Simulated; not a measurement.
**NbC (Fm-3m): phonon-mediated transition temperature**

Aim: the phonon-mediated transition temperature of NbC (Fm-3m) at ambient pressure, over a range of μ*. The cell shown first is a relaxed one, from steps not shown here.

Calculated with an electronic-structure code; DFT LDA, scalar-relativistic, plane waves, PAW; PAW set soft_1, in the first sound run; inputs show where later runs differ.

**What experiment says.**

For NbC (loose commercial powder), “Superconductivity and topological aspects of the rock-salt carbides NbC and TaC” (2020, arxiv:2006.02321) gives, by magnetic susceptibility, 5 mT: superconducting transition temperature (onset of diamagnetic signal) 11.5 K.

## (1) The cell after earlier relaxation steps

Symmetry: Fm-3m, No. 225, cubic system. The conventional cell has a = 4.427 Å, b = 4.427 Å, c = 4.427 Å, α = 90.00°, β = 90.00°, γ = 90.00°. Nearest to Nb lie 6 C at 2.21 Å. C has 6 Nb at 2.21 Å nearest. Farther neighbours are not listed.

## (2) Resistivity: LDA at its own relaxed cell

The run that gives the couplings also evaluates McMillan's and Allen and Dynes's formulas and, where asked, the Eliashberg equations, over a range of μ*.

Contents of input.yaml:

```yaml
crystal:
  lattice:
    - [0.0, 2.2136385483, 2.2136385483]
    - [2.2136385483, 0.0, 2.2136385483]
    - [2.2136385483, 2.2136385483, 0.0]
  atoms:
    - { symbol: Nb, position: [0.0, 0.0, 0.0] }
    - { symbol: C, position: [0.5, 0.5, 0.5] }
kpoints:
  mp_grid: { grid: [12, 12, 12] }
hamiltonian:
  xc: lda
  pseudopotentials: { kind: paw, paw: { folder: soft_1 }, xc_functional: pbe }
scf:
  occupations: { method: methfessel_paxton, width: 0.2 }
output:
  eigenvalues: true
phonons:
  method: dfpt
  qmesh: [4, 4, 4]
  temperatures: { t_max: 1000, t_step: 50 }
  qpath:
    path:
      - [[0.0, 0.0, 0.0], [0.5, 0.0, 0.5], [0.625, 0.25, 0.625]]
      - [[0.375, 0.375, 0.75], [0.0, 0.0, 0.0], [0.5, 0.5, 0.5], [0.5, 0.25, 0.75], [0.5, 0.0, 0.5]]
    npoints: 6
  electrical_resistivity:
    mesh: [16, 16, 16]
    temperatures: [20.0, 50.0, 80.0, 100.0, 150.0, 200.0, 273.0, 300.0, 400.0, 500.0, 600.0, 800.0]
  superconductivity: { mesh: [16, 16, 16], eliashberg_equations: false }
```

Command:

```bash
> dft run input.yaml --threads 16 --pin off --max-ram 92160MiB --backend cuda --events-out ev --progress --plain --runs-dir out --max-vram 78GiB
```

Numbers of over 12 decimals in the logs are rounded to 6 here.

Log:

```text
Engine: dft, aarch64-unknown-linux-gnu
Pseudopotentials: kind: paw
Pseudopotential: Nb, paw, valence charge 13, recommended cutoff 420 eV (normal), soft_1/Nb.paw
Pseudopotential: C, paw, valence charge 4, recommended cutoff 420 eV (normal), soft_1/C.paw
Functional definition: SPW92
  exchange = slater_x
  correlation = pw_c
[...]
Crystal: 2 atoms, lattice volume = 21.695 Å³
Basis set: ecut = 420 eV, 411 PW (Γ), exchange–correlation on 48×48×48 points (8 copies of the dense FFT grid, shifted against one another)
Bands: 13, of which v1, the nominal top of the filled ones, is band 9 counted from 1 (8 counted from 0)
Symmetry: 48 space group operations
k-points: 72 of 1728
Non-local potential: Nb, projectors of the file, l = 0: 3, l = 1: 2, l = 2: 2, l = 3: 1
Non-local potential: C, projectors of the file, l = 0: 2, l = 1: 2, l = 2: 1
PAW form: soft (Blöchl's): semilocal exchange-correlation on the pseudo side does not see the compensation charge
PAW frozen core: Nb, regenerated for the run's functional, and the local potential with it (the file was generated under x = pbe(κ = 0.804, μ = 0.219515), c = pbe(β = 0.066725))
PAW frozen core: C, regenerated for the run's functional, and the local potential with it (the file was generated under x = pbe(κ = 0.804, μ = 0.219515), c = pbe(β = 0.066725))
PAW one-centre angular grid: Nb, 590 points (default); XC on 64 Gauss nodes
PAW one-centre angular grid: C, 110 points (default); XC on 64 Gauss nodes
Initial density: superposition of atomic densities (chi_scale 0.1, normalization cell, long waves kept (reshape's long-wave potential 0.00 eV rms))
Initial wavefunctions: pseudopotential atomic-orbital guess
[...]
Functional: x = slater, c = lda
[...]
SCF iter   1: F=—  HF=-4689.128870 eV  |F-HF|=—  |Δ(HF+E_count)|=         —  Δρ=1.68e-1  dr2=8.76e0  ethr=3.10e-3  ⟨swp⟩=5.0  Hψ=10227  notcnv=0
automatic band count: the SCF goes on with 17 bands, as 13 were too few: they end inside the smearing window of the response
preconditioner: auto → none  [metal: Δε(μ)=0.080 eV  Ē_g=24.530 eV  σ=0.200 eV  W_gap=0.33  n_scr=8 (ndim 8)  ℏωp=30.9 eV  f_vac=0.000  D(μ)=0.49/eV (n_scr^D=0)  sad-step TF]
SCF iter   2: F=—  HF=-4688.087296 eV  |F-HF|=—  |Δ(HF+E_count)|=    1.04e0  S|Δr|=    0.00e0  Δρ=1.25e-1  dr2=4.85e0  ethr=3.10e-3  ⟨swp⟩=2.0  Hψ=2190  notcnv=0  defer=192
[...]
SCF iter   9: F=-4686.860048 eV  HF=-4686.860048 eV  |F-HF|=4.55e-12  |Δ(HF+E_count)|=  2.73e-12  S|Δr|=    0.00e0  Δρ=1.35e-7  dr2=5.57e-12  ethr=1.00e-12  ⟨swp⟩=8.5  Hψ=5362  notcnv=0
SCF 1 converged in 9 iterations: F = -4686.860048 eV  dr2 = 5.57e-12
  greatest PAW one-centre occupation: 0.997 electrons in one spin orbital (limit 2), on the Nb atom at site 0 (counted from 0), in its partial waves of l = 0
phonons: the bands overlap, so this run is a metal and interpolates without the dipole-dipole term. If the crystal is really an insulator or semiconductor, its LO-TO splitting is missing
[...]
NSCF: frozen V_eff on 72 k-points, pencils in batches of 32, up to order 68
[...]
NSCF: frozen V_eff on 72 k-points
[...]
DFPT response loops at q = (0, 0, 0) (fractional): preconditioner auto → Kerker (q_TF=auto, 2.620 Å⁻¹) (partly filled bands, converged f_vac=0.000); β = 1.00, the filter's whole step (`scf.mixing.beta` (0.50) is not read by the response loops under this deck's `scf.mixing.preconditioner`; to damp them name `kerker` or `kerker_dos`, under which they read `scf.mixing.beta`, and type it under 1.00, their step now; both keys bind the ground state too); Anderson in place of MSR1; while a model of the screening serves, it and β = 1 on shorter waves in the place of filter and β
[...]
NSCF: frozen V_eff on 72 k-points
[...]
DFPT response loops at q = (0, 0, 0.25) (fractional): mixed as the last ones told, above
[...]
DFPT response loops at q = (0, 0, -0.5) (fractional): mixed as the last ones told, above
[...]
DFPT response loops at q = (0, 0.25, 0.25) (fractional): mixed as the last ones told, above
[...]
DFPT response loops at q = (0, 0.25, -0.5) (fractional): mixed as the last ones told, above
[...]
DFPT response loops at q = (0, 0.25, -0.25) (fractional): mixed as the last ones told, above
[...]
SCF 2 converged in 9 iterations: F = -4686.860048 eV  dr2 = 5.50e-12
[...]
SCF converged after 9 iterations
[...]
Hall coefficient in a weak field at 50 K (a third of the trace): -9.579e-11 m³/C (as a tensor it moves by 15.1 % between the two finest meshes); by each state's relaxation time: -7.756e-11 m³/C; by a constant relaxation time: -8.475e-11 m³/C
  mean free path at 80 K (of a tensor a third of its trace): 66.7 nm by what each carries, 49.6 by the Fermi surface alone
  Hall coefficient in a weak field at 80 K (a third of the trace): -7.442e-11 m³/C (as a tensor it moves by 22.1 % between the two finest meshes); by each state's relaxation time: -7.172e-11 m³/C; by a constant relaxation time: -8.482e-11 m³/C
  mean free path at 100 K (of a tensor a third of its trace): 32.6 nm by what each carries, 26.3 by the Fermi surface alone
  Hall coefficient in a weak field at 100 K (a third of the trace): -5.837e-11 m³/C (as a tensor it moves by 25.9 % between the two finest meshes); by each state's relaxation time: -6.972e-11 m³/C; by a constant relaxation time: -8.485e-11 m³/C
  mean free path at 150 K (of a tensor a third of its trace): 12.7 nm by what each carries, 11.5 by the Fermi surface alone
  Hall coefficient in a weak field at 150 K (a third of the trace): -4.775e-11 m³/C (as a tensor it moves by 26.0 % between the two finest meshes); by each state's relaxation time: -6.947e-11 m³/C; by a constant relaxation time: -8.487e-11 m³/C
  mean free path at 200 K (of a tensor a third of its trace): 7.77 nm by what each carries, 7.27 by the Fermi surface alone
  Hall coefficient in a weak field at 200 K (a third of the trace): -5.219e-11 m³/C (as a tensor it moves by 21.7 % between the two finest meshes); by each state's relaxation time: -7.198e-11 m³/C; by a constant relaxation time: -8.486e-11 m³/C
  mean free path at 273 K (of a tensor a third of its trace): 4.93 nm by what each carries, 4.69 by the Fermi surface alone
  Hall coefficient in a weak field at 273 K (a third of the trace): -5.874e-11 m³/C (as a tensor it moves by 17.9 % between the two finest meshes); by each state's relaxation time: -7.496e-11 m³/C; by a constant relaxation time: -8.483e-11 m³/C
  mean free path at 300 K (of a tensor a third of its trace): 4.34 nm by what each carries, 4.15 by the Fermi surface alone
  Hall coefficient in a weak field at 300 K (a third of the trace): -6.039e-11 m³/C (as a tensor it moves by 17.1 % between the two finest meshes); by each state's relaxation time: -7.567e-11 m³/C; by a constant relaxation time: -8.482e-11 m³/C
  mean free path at 400 K (of a tensor a third of its trace): 3.02 nm by what each carries, 2.91 by the Fermi surface alone
  Hall coefficient in a weak field at 400 K (a third of the trace): -6.415e-11 m³/C (as a tensor it moves by 15.2 % between the two finest meshes); by each state's relaxation time: -7.721e-11 m³/C; by a constant relaxation time: -8.480e-11 m³/C
  mean free path at 500 K (of a tensor a third of its trace): 2.33 nm by what each carries, 2.25 by the Fermi surface alone
  Hall coefficient in a weak field at 500 K (a third of the trace): -6.601e-11 m³/C (as a tensor it moves by 14.3 % between the two finest meshes); by each state's relaxation time: -7.795e-11 m³/C; by a constant relaxation time: -8.481e-11 m³/C
  mean free path at 600 K (of a tensor a third of its trace): 1.90 nm by what each carries, 1.84 by the Fermi surface alone
  Hall coefficient in a weak field at 600 K (a third of the trace): -6.712e-11 m³/C (as a tensor it moves by 13.7 % between the two finest meshes); by each state's relaxation time: -7.841e-11 m³/C; by a constant relaxation time: -8.486e-11 m³/C
  mean free path at 800 K (of a tensor a third of its trace): 1.40 nm by what each carries, 1.35 by the Fermi surface alone
  Hall coefficient in a weak field at 800 K (a third of the trace): -6.870e-11 m³/C (as a tensor it moves by 12.8 % between the two finest meshes); by each state's relaxation time: -7.917e-11 m³/C; by a constant relaxation time: -8.511e-11 m³/C
  the resistivity times a path that all electrons share, by the Fermi surface of the deck's mesh alone (a third of the trace): 7.049e-16 Ω·m²
  not converged in the mesh (λ; λ_tr; the resistivity at 20 K by 8.66 %; the resistivity at 50 K by 8.51 %; the resistivity at 80 K by 6.36 %; the resistivity at 100 K by 5.63 %; the resistivity at 150 K by 4.94 %; the resistivity at 200 K by 4.55 %; the resistivity at 273 K by 4.17 %; the resistivity at 300 K by 4.08 %; the resistivity at 400 K by 3.93 %; the resistivity at 500 K by 3.96 %; the resistivity at 600 K  [...]
  vibrations of 64 cells: unjudged by the run; compare a larger repeat
  the changes of the potential over all sites missed a rigid shift's by 0.00 % (the site terms' by 0.02 %)
  at the force constants' own smearing the fine mesh and the k-points of their solves give squared frequencies that differ by 95.7 % of the larger at the most, at (0, 0, -0.5)
--- Superconductivity: potentials and phonons of a 4×4×4 supercell ---
  pairing by harmonic phonons, in the closed forms alone; spin fluctuations are left out, and so is spin–orbit coupling
           mesh         λ    ħω_log (meV)  μ* declared at (meV)
       16×16×16    0.7809          29.661               41.725
          8×8×8    0.8046          28.963               40.757
          4×4×4    0.8839          28.328               39.436
  λ by the species' shares of the modes' patterns: Nb 0.5855, C 0.1954
  transition temperature on the deck's mesh (K), isotropic and anisotropic, restricted to the Fermi surface (FSR) and over the full bandwidth (FBW), and the last with the density of states resolved in a narrower window:
        μ*   McMillan   Allen–Dynes      iso. FSR      iso. FBW    aniso. FSR    aniso. FBW  narrow window
      0.08     17.495        18.462             -             -             -             -              -
      0.10     15.343        16.107             -             -             -             -              -
      0.12     13.283        13.883             -             -             -             -              -
      0.13     12.292        12.822             -             -             -             -              -
      0.14     11.329        11.796             -             -             -             -              -
      0.16      9.496         9.856             -             -             -             -              -
      0.20      6.252         6.455             -             -             -             -              -
  not judged without the Eliashberg equations: between neighbouring meshes, the two finest first, λ moves by 3.04 % and 9.85 %
  vibrations of 64 cells: unjudged by the run; compare a larger repeat
  the changes of the potential over all sites missed a rigid shift's by 0.00 % (the site terms' by 0.02 %)
  at the force constants' own smearing the fine mesh and the k-points of their solves give squared frequencies that differ by 95.7 % of the larger at the most, at (0, 0, -0.5)
```

Elapsed: 18 s, on 1 × NVIDIA GB200 with 16 threads of Arm Neoverse V2, shared host; peak memory 2.8 GiB; 2.4 min of CPU time.

Numbers from this step:

```yaml
volume_per_atom: 10.85 Å³/atom
metallic_on_mesh: yes
gap_on_the_k_mesh: 0 eV
zero_point_energy: 0.1433 eV/cell
share_of_imaginary_modes_in_the_plain_interpolation_between_solved_wavevectors: 0
highest_frequency_solved_or_plainly_interpolated: 647.5 cm⁻¹
debye_temperature_second_moment: 812 K
resistivity_at_300_k: 16.99 μΩ cm
coupling_constant_lambda: 0.7809
density_of_states_at_the_fermi_level: 0.3541 states/eV a spin and cell
log_mean_phonon_energy_omega_log: 29.66 meV
transport_coupling_constant_lambda_tr: 1.002, 1.002, 1.002 (xx, yy, zz)
drude_plasma_energy: 7.597, 7.597, 7.597 eV (xx, yy, zz)
resistivity_times_mean_free_path: 7.049, 7.049, 7.049 × 10⁻¹⁶ Ω m² (xx, yy, zz)
second_moment_phonon_energy_omega: 41.73 meV
coupling_lambda_by_branch: 0.249, 0.181, 0.159, 0.065, 0.0574, 0.0701 (branches by rank of frequency)
```

Transition temperatures:

```csv
μ*,McMillan Tc (K),Allen–Dynes Tc (K)
0.08,17.5,18.5
0.1,15.3,16.1
0.12,13.3,13.9
0.13,12.3,12.8
0.14,11.3,11.8
0.16,9.5,9.86
0.2,6.25,6.45
```

## (3) Electron–phonon run: PBEsol at its own relaxed cell

The functional sets the lattice constant, the bands and the force constants.

This step: DFT PBEsol, scalar-relativistic, plane waves, PAW; PAW set soft_1.

input.yaml, as its differences from that of step 2:

```diff
@@ -2,5 +2,5 @@
   lattice:
-    - [0.0, 2.2136385483, 2.2136385483]
-    - [2.2136385483, 0.0, 2.2136385483]
-    - [2.2136385483, 2.2136385483, 0.0]
+    - [0.0, 2.225080405, 2.225080405]
+    - [2.225080405, 0.0, 2.225080405]
+    - [2.225080405, 2.225080405, 0.0]
   atoms:
@@ -11,3 +11,3 @@
 hamiltonian:
-  xc: lda
+  xc: pbesol
   pseudopotentials: { kind: paw, paw: { folder: soft_1 }, xc_functional: pbe }
```

Log:

```text
[...]
Crystal: 2 atoms, lattice volume = 22.033 Å³
Basis set: ecut = 420 eV, 411 PW (Γ), exchange–correlation on 48×48×48 points (8 copies of the dense FFT grid, shifted against one another)
Bands: 13, of which v1, the nominal top of the filled ones, is band 9 counted from 1 (8 counted from 0)
Symmetry: 48 space group operations
k-points: 72 of 1728
[...]
SCF iter   1: F=—  HF=-4745.566428 eV  |F-HF|=—  |Δ(HF+E_count)|=         —  Δρ=1.61e-1  dr2=8.36e0  ethr=3.10e-3  ⟨swp⟩=5.0  Hψ=10227  notcnv=0
[...]
SCF iter   2: F=—  HF=-4744.598801 eV  |F-HF|=—  |Δ(HF+E_count)|=   9.68e-1  S|Δr|=    0.00e0  Δρ=1.21e-1  dr2=4.73e0  ethr=3.10e-3  ⟨swp⟩=2.0  Hψ=2193  notcnv=0  defer=192
[...]
SCF iter   9: F=-4743.410022 eV  HF=-4743.410022 eV  |F-HF|=9.09e-13  |Δ(HF+E_count)|=  1.01e-10  S|Δr|=    0.00e0  Δρ=3.84e-8  dr2=1.16e-13  ethr=1.00e-12  ⟨swp⟩=8.5  Hψ=5350  notcnv=0
SCF 1 converged in 9 iterations: F = -4743.410022 eV  dr2 = 1.16e-13
[...]
NSCF: frozen V_eff on 72 k-points, pencils in batches of 32, up to order 68
[...]
NSCF: frozen V_eff on 72 k-points
[...]
SCF 2 converged in 9 iterations: F = -4743.410022 eV  dr2 = 1.12e-13
[...]
SCF converged after 9 iterations
[...]
vibrations of 64 cells: unjudged by the run; compare a larger repeat
[...]
--- Superconductivity: potentials and phonons of a 4×4×4 supercell ---
[...]
mesh         λ    ħω_log (meV)  μ* declared at (meV)
       16×16×16    0.7922          28.825               40.710
          8×8×8    0.8182          28.142               39.764
          4×4×4    0.8973          27.525               38.471
  λ by the species' shares of the modes' patterns: Nb 0.5981, C 0.1941
[...]
0.08     17.469        18.458             -             -             -             -              -
      0.10     15.363        16.146             -             -             -             -              -
      0.12     13.343        13.961             -             -             -             -              -
      0.13     12.370        12.916             -             -             -             -              -
      0.14     11.423        11.906             -             -             -             -              -
      0.16      9.617         9.990             -             -             -             -              -
      0.20      6.405         6.617             -             -             -             -              -
[...]
vibrations of 64 cells: unjudged by the run; compare a larger repeat
[...]
```

Run time: 18 s. Hardware: 1 × NVIDIA GB200 with 16 threads; peak memory 2.5 GiB; 2.3 min of CPU time.

This step gave:

| Property | Result |
| --- | --- |
| volume per atom | 11.02 Å³/atom |
| zero-point energy | 0.1411 eV/cell |
| highest frequency, solved or plainly interpolated | 638.6 cm⁻¹ |
| Debye temperature (second moment) | 799 K |
| resistivity at 300 K | 17.77 μΩ cm |
| coupling constant λ | 0.7922 |
| density of states at the Fermi level | 0.3577 states/eV a spin and cell |
| log mean phonon energy ħω_log | 28.82 meV |
| transport coupling constant λ_tr | 1.019, 1.019, 1.019 (xx, yy, zz) |
| Drude plasma energy | 7.521, 7.521, 7.521 eV (xx, yy, zz) |
| resistivity times mean free path | 7.141, 7.141, 7.141 × 10⁻¹⁶ Ω m² (xx, yy, zz) |
| second-moment phonon energy ħω₂ | 40.71 meV |
| coupling λ by branch | 0.256, 0.185, 0.16, 0.0649, 0.0571, 0.0691 (branches by rank of frequency) |

Transition temperatures:

```csv
μ*,McMillan Tc (K),Allen–Dynes Tc (K)
0.08,17.5,18.5
0.1,15.4,16.1
0.12,13.3,14
0.13,12.4,12.9
0.14,11.4,11.9
0.16,9.62,9.99
0.2,6.4,6.62
```

For the log mean phonon energy ħω_log, step 2 gave 29.7 meV; this run, with PBEsol and cell volume +1.6 %, gives 28.8 meV (-3 %).

(Part 1 of 2 ends here.)

[Logs are printed without paths, hosts, clocks, repeated set-up lines and the standing remarks that a program may print on its own settings, such as how far it seeks lower states.]

[Hosts, paths, dates, database ids (printed as entryN), source tags and the programs' standing remarks are cut or masked in the printed files.]
